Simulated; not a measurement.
# The substitutional impurity Hf_Zn in KZnF3 (Pm-3m) at charge 0, part 2 of 2

Aim: the structure, spin and electronic states of Hf_Zn in KZnF3 (Pm-3m) with charge 0. The model is a cell of 40 host atoms with 1 Zn taken out and 1 Hf put in.

Plane-wave PAW DFT, PBEsol, r2SCAN and PBE; relaxation and single points of a defect supercell.

So far: The starting structure; Geometry, PBEsol.

## Step 3: Single point on the relaxed structure

Level of this step: plane-wave PAW DFT, PBEsol; single point of a neutral defect supercell on the structure relaxed with PBEsol.

This run also reports how far each state near the gap is spread.

q0.point/input.yaml

```yaml
crystal:
  checkpoint: "../q0.relax_smeared.run"
  host: checkpoint
basis:
  ecutwfc: 420
  xc_grid: 2
hamiltonian:
  xc: pbesol
kpoints:
  mp_grid: { grid: [1, 1, 1], shift: [0.25, 0.25, 0.25] }
scf:
  occupations: { method: fermi_dirac, width: 0.01 }
  max_iter: 100
output:
  forces: true
  eigenvalues: true
  charged_corrections:
    epsilon: 2.43
    static_epsilon: 9.94
    defect_position: [0.75, 0.25, 0.25]
  eigenstates: { localisation: true }
  populations: true
  band_densities: [{ bands: [v1, v1] }, { bands: [c1, c1] }]
  write_density: true
  write_potential: true
  volumetric_format: npy
checkpoint:
  read: "../q0.relax_smeared.run"
  write: "../q0.point.run"
  compress: false
  write_wavefunctions: false
  write_every: 100000
```

The run is started by

```console
$ dft run input.yaml --threads 2 --pin off --max-ram 3768MiB --backend cpu --events-out ev --progress --plain --runs-dir out
```

Numbers of over 12 decimals in the logs are rounded to 6 here.

The log of the run:

```text
[...]
crystal.checkpoint: the structure is that of <dir>, a `relax` run, at its step 11: its result, under pbesol at a charge of 0 e; 40 atoms read, 0 with a starting moment; crystal.structure_sha256 for this input is
[...]
Crystal: 40 atoms, lattice volume = 532.195 Å³
Basis set: ecut = 420 eV, 10395 PW (Γ), exchange–correlation on 120×120×120 points (8 copies of the dense FFT grid, shifted against one another)
Bands: 215, of which v1, the nominal top of the filled ones, is band 175 counted from 1 (174 counted from 0)
Symmetry: 1 space group operations
[...]
k-points: 1
[...]
SCF iter   1: F=—  HF=-69938.494134 eV  |F-HF|=—  |Δ(HF+E_count)|=         —  Δρ=2.86e-6  dr2=5.57e-8  ethr=5.04e-11  ⟨swp⟩=3.0  Hψ=537  notcnv=0
[...]
SCF iter   2: F=-69938.494134 eV  HF=-69938.494134 eV  |F-HF|=1.34e-8  |Δ(HF+E_count)|=   1.71e-8  Δρ=1.78e-6  dr2=2.67e-8  ethr=1.59e-11  ⟨swp⟩=6.0  Hψ=1093  notcnv=0
SCF 1 converged in 2 iterations: F = -69938.494134 eV  dr2 = 2.67e-8
[...]
SCF converged after 2 iterations
Free energy (F): -69938.494134 eV
[...]
Internal energy: -69938.494134 eV  (E = F + TS)
E sigma→0 (E₀):  -69938.494134 eV
Fermi energy:    9.468696 eV
[...]
--- Forces (eV/Å), atoms counted from 1 ---
  atom   1  K      0.00117221    -0.00036615     0.00264037
  atom   2  Zn     0.00014191     0.00115023    -0.00087113
  atom   3  F     -0.01558249    -0.00323248     0.00279559
  [... 12 atoms left out ...]
  atom  16  K     -0.00116952     0.00287081     0.00436817
  [... 4 atoms left out ...]
  atom  21  K      0.00039175    -0.00234640    -0.00290974
  atom  22  Hf     0.00464669    -0.00184318    -0.00884920
  atom  23  F      0.01038579     0.00073667    -0.00006755
  atom  24  F     -0.00402863     0.01510510     0.00069254
  atom  25  F     -0.00184747     0.00152921     0.00919715
  [... 4 atoms left out ...]
  atom  30  F      0.00106317    -0.00073294    -0.00255944
  atom  31  K      0.00197322     0.00035346    -0.00185742
  [... 2 atoms left out ...]
  atom  34  F      0.00512019    -0.01095146     0.00014909
  [... 6 atoms left out ...]
  max |Σ_I F_I| component: 8.27e-5 eV/Å
--- Band table (eV) ---
[...]
--- Löwdin populations: 40 sites ---
  site symbol       q [e]
     0      K      8.2592
     1     Zn     10.5821
     2      F      7.5009
  [... 12 atoms left out ...]
    15      K      8.2653
  [... 4 atoms left out ...]
    20      K      8.2652
    21     Hf     24.3995
    22      F      7.5006
    23      F      7.5019
    24      F      7.5023
  [... 4 atoms left out ...]
    29      F      7.5019
    30      K      8.2599
  [... 2 atoms left out ...]
    33      F      7.5017
  [... 6 atoms left out ...]
  spilling = 0.004439 (of n_electrons = 350.000000)
--- Band densities, each state counted as filled ---
  window                                       electrons  max residual (eV)  cut levels
  bands: [v1, v1]                               2.000000             3.4e-9           0
  bands: [c1, c1]                               2.000000             2.0e-5           0
```

Elapsed: 8 s, on 2 threads of Arm Neoverse V2, shared host; peak memory 0.91 GiB; 15 s of CPU time.

From eigenstates.tsv, first k-point; energies on the run's zero. The participation number counts the atoms that a state is spread over, of 40; bands count from 0.

```
spin  band  energy (eV)  occupation  participation  largest share on  share
both   169        3.890        2.00           18.5              Zn12   0.11
both   170        3.900        2.00           19.3              Zn37   0.11
both   171        4.495        2.00           13.3              Zn37   0.13
both   172        4.503        2.00           15.4              Zn12   0.12
both   173        4.516        2.00           16.7               Zn2   0.11
both   174        9.180        2.00           30.3              Zn12   0.06
both   175        9.758        0.00            2.7              Hf22   0.58
both   176        9.783        0.00            2.7              Hf22   0.59
both   177        9.809        0.00            2.6              Hf22   0.60
both   178       10.508        0.00           19.7               Zn2   0.13
both   179       10.520        0.00           20.0              Zn27   0.14
```

Under PBEsol at one point at (¼, ¼, ¼), the highest filled state is spread over 30 of 40 atoms, and the lowest empty one, 0.58 eV above it, is spread over 3 of 40 atoms.

Valence electrons by atom (Löwdin), nearest atoms first, with the excess over far atoms of the same element, which can also hold differences between inequivalent host sites (the log counts sites from 0):

```
atom  distance from the centre (Å)  electrons  excess
Hf22                          0.00     24.399       -
 F34                          1.98      7.502  -0.221
 F25                          1.98      7.502  -0.221
  F3                          1.98      7.501  -0.222
 F23                          1.99      7.501  -0.222
 F30                          1.99      7.502  -0.221
 F24                          1.99      7.502  -0.221
 K16                          3.68      8.265       -
```

Smooth density of the highest filled band in the ac plane at fractional y = 0.250, through the centre, with atoms of Zn and F and Hf within 0.45 Å of it.

Ten even steps from '_' (-0.017 Å⁻³) to '@' (0.059 Å⁻³), each cell a mean:
```
::::::::::--**--::::::::::::::--++--::::::::::
::::::::::::::::::::::::::::::::::::::::::::::
::::::------------::::::::::::::--------::::::
--::::--==========--::::::::----==--====--::::
%%==::====::::====--::::::::--==--..--==----**
**--::==--____--==::--**##::--==::__::==--::**
::::--====::::====::--##**----==--::--==--::::
::::----========--::::--::::----==--==----::::
::::::------------::::::::::::--------::::::::
::::::::::::::::::::::::::::::::::::::::::::::
::::::::--##==::::::::::::::::::::--**==::::::
::::::::++@@++::::::::::::::::::::--**--::::::
::::::::==++::::::::::::::::::::::::::::::::::
::::::::::::::::::::::::::::::::::::::::::::::
::::::----======--::::::::::::::::::::::::::::
::::--====----====::::----::::::::::::::::::::
::::--==--..__--==::::----::::::--==--::::::::
--::::==--....--==--::::::::::::--==--::::::--
--::::--==========--::::::::::::::::::::::::::
::::::--======----::::::::::::::::::::::::::::
::::::::::::::::::::::::::::::::::::::::::::::
::::::::::::++==::::::::::::::::::::::::::::::
::::::::::++@@++::::::::::::::--**==::::::::::
```
Columns run along a (8.1 Å), rows up along c (8.1 Å). Atoms in or near the plane, at fractional coordinates: Zn at (0.25, 0.25), F at (0.99, 0.21), F at (0.28, 0.00), Zn at (0.25, 0.75), F at (0.00, 0.79), F at (0.22, 0.50), Hf at (0.75, 0.25), F at (0.51, 0.29), F at (0.70, 0.01), Zn at (0.75, 0.75), F at (0.50, 0.71), F at (0.80, 0.49).

Smooth density of the lowest empty band in the ac plane at fractional y = 0.250, through the centre, with atoms of Zn and F and Hf within 0.45 Å of it.

Ten steps, logarithmic in the rise over the least value, from '0' (0.00 Å⁻³) to '9' (0.14 Å⁻³), each cell a mean:
```
00000010000000257400000
00000000000000123100000
00000000000000011000000
00000000000000000000000
10000000000000000000001
10000000000110000100000
00000000000110000000000
00000000000000000000000
00000000000000000011000
00000000000000000132100
00000100000000000476200
00001310000000110497300
00001210000001222254100
00000000100002455421000
00111111223322578753210
12222112235763689964310
54321111235773689987523
85321111234432578999636
75322122221101346898635
32211111110000124677531
00000000000000012454320
00000122000000145222210
00000132000000279501100
```
Columns run along a (8.1 Å), rows up along c (8.1 Å). Atoms in or near the plane, at fractional coordinates: Zn at (0.25, 0.25), F at (0.99, 0.21), F at (0.28, 0.00), Zn at (0.25, 0.75), F at (0.00, 0.79), F at (0.22, 0.50), Hf at (0.75, 0.25), F at (0.51, 0.29), F at (0.70, 0.01), Zn at (0.75, 0.75), F at (0.50, 0.71), F at (0.80, 0.49).

Electrostatic potential energy in the ac plane at fractional y = 0.250, through the centre, with atoms of Zn and F and Hf within 0.45 Å of it. With pseudopotentials it is smooth inside the atoms' cores, unlike the true potential.

Ten even steps from '_' (-37 eV) to '@' (11 eV), each cell a mean:
```
@@@@@@@@@@==__..**@@@@@@@@@@%%--..==@@@@@@@@@@
@@@@@@@@@@%%**##@@@@@@@@@@@@@@%%##%%@@@@@@@@@@
%%@@@@@@@@%%%%%%@@@@@@@@@@@@@@@@%%##%%@@@@@@%%
::++@@%%**====**%%@@@@@@@@@@@@##++--==##@@##::
__::%%##--....--##@@%%****@@%%++..__..==%%==__
__==%%**::____::**%%==____++%%==..____==%%**..
**%%@@##--....--##%%::____==%%++::....++%%@@##
@@@@@@%%**====**%%@@**::::##@@##++==++##@@@@@@
@@@@@@@@@@%%%%@@@@@@@@%%%%@@@@@@%%%%%%@@@@@@@@
@@@@@@@@**++%%@@@@@@@@@@@@@@@@@@@@%%##%%@@@@@@
@@@@@@##..__--@@@@@@@@@@@@@@@@@@@@==..--%%@@@@
@@@@@@++____::%%@@@@@@@@@@@@@@@@%%::__..**@@@@
@@@@@@%%::..++@@@@@@@@@@@@@@@@@@%%==..::##@@@@
@@@@@@@@%%##%%@@@@@@@@@@@@@@@@%%####**##@@@@@@
@@@@@@@@##****##@@@@@@####%%%%**==--==**%%@@@@
@@@@@@%%==::::==##@@##--::**##==..____--##%%@@
**%%@@**::____::**@@##::::++**::__..__..**##**
::##%%**::____::**@@@@****##**::__..__::**++..
--##@@%%==::::==##@@@@@@@@%%##==..__..==##**::
%%@@@@@@%%****%%@@@@@@@@@@@@%%##++==++##%%%%##
@@@@@@@@@@%%##%%@@@@@@@@@@@@@@##++**##%%@@@@@@
@@@@@@@@@@++..::##@@@@@@@@@@%%::..--%%@@@@@@@@
@@@@@@@@@@::____++@@@@@@@@@@##..__..%%@@@@@@@@
```
Columns run along a (8.1 Å; values clipped at the 3rd and 97th percentile), rows up along c (8.1 Å). Atoms in or near the plane, at fractional coordinates: Zn at (0.25, 0.25), F at (0.99, 0.21), F at (0.28, 0.00), Zn at (0.25, 0.75), F at (0.00, 0.79), F at (0.22, 0.50), Hf at (0.75, 0.25), F at (0.51, 0.29), F at (0.70, 0.01), Zn at (0.75, 0.75), F at (0.50, 0.71), F at (0.80, 0.49).

## Step 4: Single point on the relaxed structure, r2SCAN

r2SCAN on the same structure is run to see how far the result rests on the functional, though not on the errors that semilocal functionals share.

q0.r2scan/input.yaml

```yaml
crystal:
  checkpoint: "../q0.relax_smeared.run"
  host: checkpoint
basis:
  ecutwfc: 500
  xc_grid: 2
hamiltonian:
  xc: r2scan
kpoints:
  mp_grid: { grid: [1, 1, 1], shift: [0.25, 0.25, 0.25] }
scf:
  occupations: { method: fermi_dirac, width: 0.01 }
  max_iter: 100
output:
  forces: true
  eigenvalues: true
  charged_corrections:
    epsilon: 2.43
    static_epsilon: 9.94
    defect_position: [0.75, 0.25, 0.25]
checkpoint:
  write: "../q0.r2scan.run"
  compress: false
  write_wavefunctions: false
  write_every: 100000
```

The log of the run:

```text
[...]
Crystal: 40 atoms, lattice volume = 532.195 Å³
Basis set: ecut = 500 eV, 13517 PW (Γ), exchange–correlation on 120×120×120 points (8 copies of the dense FFT grid, shifted against one another)
Bands: 215, of which v1, the nominal top of the filled ones, is band 175 counted from 1 (174 counted from 0)
Symmetry: 1 space group operations
[...]
k-points: 1
[...]
SCF iter   1: F=—  HF=-70829.125353 eV  |F-HF|=—  |Δ(HF+E_count)|=         —  Δρ=1.06e-2  dr2=6.10e-1  dr2_τ=7.61e-1  ethr=1.77e-3  ⟨swp⟩=6.0  Hψ=834  notcnv=0  defer=11
[...]
SCF iter   3: F=—  HF=-70829.487164 eV  |F-HF|=—  |Δ(HF+E_count)|=   2.92e-2  Δρ=2.39e-3  dr2=3.49e-2  dr2_τ=1.73e-3  ethr=3.09e-5  ⟨swp⟩=3.0  Hψ=367  notcnv=0  defer=22
[...]
Internal energy: -70829.476398 eV  (E = F + TS)
E sigma→0 (E₀):  -70829.476398 eV
Entropy (-TS):   -0.000000 eV (-0.000 meV/atom)
Fermi energy:    9.831670 eV
[...]
--- Forces (eV/Å), atoms counted from 1 ---
  atom   1  K     -0.01300169     0.00494792     0.02165912
  atom   2  Zn     0.00021877     0.00184890    -0.00106739
  atom   3  F      0.05103582    -0.03069420     0.02676623
  [... 12 atoms left out ...]
  atom  16  K     -0.02005932    -0.01586862    -0.01253710
  [... 4 atoms left out ...]
  atom  21  K      0.01943153     0.01634246     0.01415170
  atom  22  Hf     0.00468903    -0.00161210    -0.00850731
  atom  23  F     -0.05641468     0.02791485    -0.02376484
  atom  24  F      0.00581582    -0.05721124     0.02372615
  atom  25  F     -0.01102773     0.00446980    -0.06685937
  [... 4 atoms left out ...]
  atom  30  F      0.01046922    -0.00372853     0.07359578
  atom  31  K      0.02095105    -0.01146611     0.00324556
  [... 2 atoms left out ...]
  atom  34  F     -0.00493610     0.06099481    -0.02327378
  [... 6 atoms left out ...]
  max |Σ_I F_I| component: 2.10e-3 eV/Å
--- Band table (eV) ---
[...]
[key lines of the parts left out:]
SCF converged after 10 iterations
Free energy (F): -70829.476398 eV
```

It took 25 s on 2 threads; peak memory 1.2 GiB; 48 s of CPU time.

Reading the cycles: dr2 is the Hartree energy of the density residual (eV), the measure of convergence; HF is the Harris–Foulkes estimate of the energy, which meets the free energy F at convergence.

Under r2SCAN at one point at (¼, ¼, ¼) the largest force component on this structure is 0.07 eV/Å. Filled and empty levels lie 0.30 eV apart, against 0.58 eV under PBEsol at the same k-points.

## Step 5: Single point, PBE

PBE on the same structure is run to see how far the result rests on the functional, though not on the errors that semilocal functionals share.

q0.pbe/input.yaml, as its differences from q0.r2scan/input.yaml of step 4:

```diff
@@ -4,6 +4,6 @@
 basis:
-  ecutwfc: 500
+  ecutwfc: 420
   xc_grid: 2
 hamiltonian:
-  xc: r2scan
+  xc: pbe
 kpoints:
@@ -21,3 +21,4 @@
 checkpoint:
-  write: "../q0.r2scan.run"
+  read: "../q0.relax_smeared.run"
+  write: "../q0.pbe.run"
   compress: false
```

The log of the run:

```text
[...]
Warning: checkpoint.read: hamiltonian.xc differs: saved pbesol, current pbe; the SCF iterates under this deck's functional from the saved state
[...]
Crystal: 40 atoms, lattice volume = 532.195 Å³
Basis set: ecut = 420 eV, 10395 PW (Γ), exchange–correlation on 120×120×120 points (8 copies of the dense FFT grid, shifted against one another)
Bands: 215, of which v1, the nominal top of the filled ones, is band 175 counted from 1 (174 counted from 0)
Symmetry: 1 space group operations
[...]
k-points: 1
[...]
SCF iter   9: F=-70692.042945 eV  HF=-70692.042945 eV  |F-HF|=5.71e-8  |Δ(HF+E_count)|=   9.00e-8  Δρ=3.05e-6  dr2=2.94e-8  ethr=2.86e-11  ⟨swp⟩=8.0  Hψ=874  notcnv=0
SCF 1 converged in 9 iterations: F = -70692.042945 eV  dr2 = 2.94e-8
[...]
SCF converged after 9 iterations
Free energy (F): -70692.042945 eV
[...]
Internal energy: -70692.042945 eV  (E = F + TS)
E sigma→0 (E₀):  -70692.042945 eV
Fermi energy:    9.698048 eV
[...]
--- Forces (eV/Å), atoms counted from 1 ---
  atom   1  K     -0.02795080     0.02109163     0.03297422
  atom   2  Zn     0.00020054     0.00119003    -0.00093523
  atom   3  F      0.13320027     0.05555162    -0.04353336
  [... 12 atoms left out ...]
  atom  16  K     -0.03240151    -0.02303982    -0.02272367
  [... 4 atoms left out ...]
  atom  21  K      0.03128716     0.02360809     0.02446920
  atom  22  Hf     0.00489727    -0.00178841    -0.00889512
  atom  23  F     -0.13877467    -0.05821547     0.04641237
  atom  24  F      0.05581845    -0.13006224    -0.03984905
  atom  25  F     -0.06017943     0.03846783    -0.13402358
  [... 4 atoms left out ...]
  atom  30  F      0.05957185    -0.03752525     0.14103358
  atom  31  K      0.03340574    -0.02625503     0.01470584
  [... 2 atoms left out ...]
  atom  34  F     -0.05484362     0.13445669     0.04063120
  [... 6 atoms left out ...]
  max |Σ_I F_I| component: 2.31e-6 eV/Å
--- Band table (eV) ---
[...]
```

The job ended after 13 s (2 threads; peak memory 0.95 GiB).

Under PBE at one point at (¼, ¼, ¼) the largest force component on this structure is 0.14 eV/Å, so it isn't at rest in these settings. Filled and empty levels lie 0.50 eV apart, against 0.58 eV under PBEsol at the same k-points.

From the caveats of place-levels on the PBEsol run of this state at one point at (¼, ¼, ¼), each cut to its opening words:

- charge 0: a band-filling correction moves a carrier to the host's band edge, which changes its energy by -0.608 eV
- charge 0: its alignment with the host at atomic sites is doubtful: the mean over the far sites moves by +0.0992 eV from their farther parts to their nearer, more than [...]

## Step 6: What came out

| Property | Result |
| --- | --- |
| charge | 0 |
| total moment | none, the run has no spin polarisation |
| energy gained in the first finished relaxation of this state as set up | 1.22 eV, from the randomly displaced start |
| largest displacement from the ideal sites (PBEsol) | 0.54 Å |
| neighbours of Hf22 (PBEsol) | F 1.98, F 1.99, F 1.99, F 1.99, F 1.99, F 1.99 Å |
| move of Hf22 off its site | 0.00 Å |
| highest filled state at the first k-point | spread over 30 of 40 atoms |
| lowest empty state at the first k-point | 0.58 eV above it, spread over 3 of 40 atoms |

What this shows: At charge 0 the cell relaxes by 1.22 eV from its start (a figure that depends in part on that start) in its first finished relaxation; after the last one (PBEsol) atoms stand up to 0.54 Å from the ideal sites; at the first k-point the highest filled state is spread over 30 of 40 atoms and the lowest empty one lies 0.58 eV above it. place-levels (PBEsol) holds charge 0 at 0 μB, and puts (+1/0) at 3.82 eV (with band filling) above the valence top, with a gap of 3.71 eV. The energy fell by 1.222 eV from the randomly displaced start; against the sites as typed, F3 ends farthest off, by 0.54 Å, once the mean shift is taken out. Under PBEsol at one point at (¼, ¼, ¼), the place-levels run that reads this state adds a band-filling term of -0.61 eV, which it does where it finds carriers beyond a band edge of the host. Under r2SCAN at one point at (¼, ¼, ¼), the place-levels run that reads this state adds a band-filling term of -0.45 eV, which it does where it finds carriers beyond a band edge of the host. Under PBE at one point at (¼, ¼, ¼), the place-levels run that reads this state adds a band-filling term of -0.57 eV, which it does where it finds carriers beyond a band edge of the host. Fixed occupations did not converge here, and a width of 0.01 eV did. Filled and empty levels lie under 1 eV apart, and no spin-polarised run was made, so a triplet could lie lower. Limits: one k-point off the zone centre stands for the whole zone; the images are only 8.1 Å apart; PBEsol makes the gap too small and tends to spread out bound carriers; spin–orbit coupling, which can matter with heavy atoms, is left out.

[Logs are printed without paths, hosts, clocks, repeated set-up lines and the standing remarks that a program may print on its own settings, such as how far it seeks lower states.]

[Hosts, paths, dates, database ids (printed as entryN), source tags and the programs' standing remarks are cut or masked in the printed files.]

[A defect's name tells the site on which it was built; relaxed atoms can leave that site.]

[For some hosts the program warned that the k-mesh of the response run may be too coarse for force constants and the static dielectric constant; such warnings are not shown here.]
